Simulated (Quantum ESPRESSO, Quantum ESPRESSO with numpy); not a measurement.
# Strain and the band edges of ZnCdS2, part 2 of 2

What does a small strain do to the gap and valleys of ZnCdS2? The cell was relaxed beforehand at this level; its volume lies 8.6 % under that of the starting entry.

Quantum ESPRESSO 7.5; DFT LDA, scalar-relativistic, plane waves, GBRV ultrasoft pseudopotentials.

So far. Step 2 (Ground state): At this level the gap is 1.27 eV on the k-mesh of the self-consistent run, which can miss the band edges. Step 3 (Effective masses): The refined gap is 1.266 eV, within a few meV of the value on the ground-state mesh.

## Step 10: Ground state of the strained cell: along z, -1 % (continued)

Step by step:

```
step  energy less that of the first step (eV)  largest force (eV/Å)
   1                                   0.0000                0.0981
   2                                  -0.0006                0.0709
   3                                  -0.0010                0.0419
   4                                  -0.0012                0.0061
   5                                  -0.0012                0.0053
   6                                  -0.0012                0.0034
```

The relaxed structure:

```
Zn Cd S
1.0
     3.88471    0.00000    0.00000
    -1.94236    3.36426    0.00000
     0.00000    0.00000    6.39678
Zn Cd S
1 1 2
Direct
  0.00000 0.00000 0.99779
  0.33333 0.66667 0.50725
  0.33333 0.66667 0.89315
  0.00000 0.00000 0.35381
```

The relaxation ends 0.3 meV an atom lower, with a largest force of 0.0034 eV/Å.

## Step 11: Strained cell: along z, -1 %

Input file bands.in:

```
&control
  verbosity = 'high'
   calculation = 'bands'
   prefix = 'x'
   outdir = './tmp'
   pseudo_dir = './pseudo'
/
&system
  nbnd = 30
   ibrav = 0
   nat = 4
   ntyp = 3
   ecutwfc = 45.0
   ecutrho = 270.0
   occupations = 'fixed'
/
&electrons
  diago_full_acc = .true.
  diago_thr_init = 1.0d-9
   conv_thr = 1.0d-10
   mixing_beta = 0.7
   electron_maxstep = 100
/
ATOMIC_SPECIES
 Zn     65.3800  Zn.upf
 Cd    112.4140  Cd.upf
 S      32.0600  S.upf
CELL_PARAMETERS angstrom
     3.884714198    0.000000000    0.000000000
    -1.942357099    3.364261182    0.000000000
     0.000000000    0.000000000    6.396777997
ATOMIC_POSITIONS crystal
 Zn     0.000000000   0.000000000   0.997791822
 Cd     0.333333333   0.666666667   0.507252199
 S      0.333333333   0.666666667   0.893150737
 S      0.000000000   0.000000000   0.353805240
K_POINTS crystal
 2
   0.000000000  0.000000000  0.000000000 1
   0.000000000  0.000000000  0.000000000 1
```

Command:

```console
$ OMP_NUM_THREADS=1 mpirun -n 4 pw.x -nk 4 -in bands.in > bands.out
```

It took 3.1 s on 4 MPI ranks of Intel Xeon Platinum 8488C (Sapphire Rapids), shared host; peak memory 0.14 GiB.

From the highest filled level of the list; bands 1 to 22 are filled. Levels at the listed points:

```
k1  k2  k3  band 20 (eV)  band 21 (eV)  band 22 (eV)  band 23 (eV)  band 24 (eV)  band 25 (eV)
 0   0   0       -0.2683             0             0         1.321          2.78         5.948
 0   0   0       -0.2683             0             0         1.321          2.78         5.948
```

## Step 12: Deformation potentials

Levels of different cells share no zero. Differences between bands need none; single edges are taken against the potential at the nuclei and a deep semicore band.

This step: DFT LDA, scalar-relativistic, plane waves, GBRV ultrasoft pseudopotentials (Quantum ESPRESSO with numpy post-processing).

Numbers from this step:

```
modulus for uniform scaling (Voigt)     : 75.5 GPa
conduction volume potential             : -6.134 eV, from the deepest semicore band
valence volume potential                : -3.435 eV, from the deepest semicore band
bulk modulus                            : 74.5 GPa
volume deformation potential of the gap : -2.699 eV, dE_gap/dlnV
pressure coefficient of the gap         : 30.4 meV/GPa
```

Central differences at +-0.01; hydro per unit volume strain; mean over a degenerate set; potential at the nuclei: smooth potential under a Gaussian of 0.2 Å, mean over atoms; neither reference gives absolute potentials. Deformation, by row:

```
strain        band  point  kx (Å⁻¹)  ky (Å⁻¹)  kz (Å⁻¹)  dE/d(strain), from the electrostatic potential at the nuclei (eV)  the same from the deepest semicore band (eV)  lowest branch less the mean (eV)  highest branch less the mean (eV)
 hydro  conduction      Γ         0         0         0                                                              -5.29                                        -6.134                                 -                                  -
 hydro     valence      Γ         0         0         0                                                             -2.591                                        -3.435                                 0                                  0
    zz  conduction      Γ         0         0         0                                                              -6.53                                        -7.416                                 -                                  -
    zz     valence      Γ         0         0         0                                                             -0.824                                         -1.71                                 0                                  0
```

One per cent more volume, by uniform scaling, moves the gap of 1.27 eV by -27 meV.

## Step 13: Ground state of the strained cell: along x, +1 %

A run of this session that gave no result, listed at the end.

This step: DFT LDA, scalar-relativistic, plane waves, GBRV ultrasoft pseudopotentials (Quantum ESPRESSO 7.5).

The cell differs from the one that the last finished run ended in (a 3.885 → 3.924 Å, b 3.885 → 3.894 Å, c 6.397 → 6.461 Å, γ 120.0 → 120.2°).

Input file relax.in:

```
&control
   calculation = 'relax'
   prefix = 'x'
   outdir = './tmp'
   pseudo_dir = './pseudo'
   tprnfor = .true.
   tstress = .true.
   forc_conv_thr = 1.5d-04
   etot_conv_thr = 1.0d-06
   nstep = 40
/
&system
   ibrav = 0
   nat = 4
   ntyp = 3
   ecutwfc = 45.0
   ecutrho = 270.0
   occupations = 'fixed'
   nbnd = 24
/
&electrons
   conv_thr = 1.0d-10
   mixing_beta = 0.7
   electron_maxstep = 100
/
&ions
/
ATOMIC_SPECIES
 Zn     65.3800  Zn.upf
 Cd    112.4140  Cd.upf
 S      32.0600  S.upf
CELL_PARAMETERS angstrom
     3.923561340    0.000000000    0.000000000
    -1.961780670    3.364261182    0.000000000
     0.000000000    0.000000000    6.461391916
ATOMIC_POSITIONS crystal
 Zn     0.000000000   0.000000000   0.998975194
 Cd     0.333333333   0.666666667   0.508112944
 S      0.333333333   0.666666667   0.891995653
 S      0.000000000   0.000000000   0.352916208
K_POINTS automatic
 6 6 4 0 0 0
```

Command:

```console
$ OMP_NUM_THREADS=1 mpirun -n 4 pw.x -nk 4 -in relax.in > relax.out
```

It took 2.7 min on 4 MPI ranks; peak memory 0.14 GiB.

The run stopped before the relaxation met all its tests.

## Step 14: Results

```
modulus for uniform scaling (Voigt)     : 75.5 GPa
conduction volume potential             : -6.134 eV, from the deepest semicore band
valence volume potential                : -3.435 eV, from the deepest semicore band
bulk modulus                            : 74.5 GPa
volume deformation potential of the gap : -2.699 eV, dE_gap/dlnV
pressure coefficient of the gap         : 30.4 meV/GPa
```

What this shows: The gap changes by -2.70 eV per unit of uniform volume strain, and by 30 meV per GPa of hydrostatic pressure. Uniform shrinking of the cell opens the gap. Pressure strains the axes unevenly, so the pressure coefficient follows from the strain along each axis and is not the volume potential over the bulk modulus. Differences between bands need no reference. Shifts of a single edge depend on the reference, and neither one used here is absolute. Spin–orbit coupling is left out, which can shift and split bands of the heavier elements. Below cubic symmetry pressure strains the axes unequally, so the pressure coefficient is built from the potentials along the axes and differs from −a/B.

[Launcher and loader lines and one remark on files are left out of these logs.]

[Logs are printed without paths, hosts, clocks, repeated set-up lines and the standing remarks that a program may print on its own settings, such as how far it seeks lower states.]

[Hosts, paths, dates, database ids (printed as entryN), source tags and the programs' standing remarks are cut or masked in the printed files.]
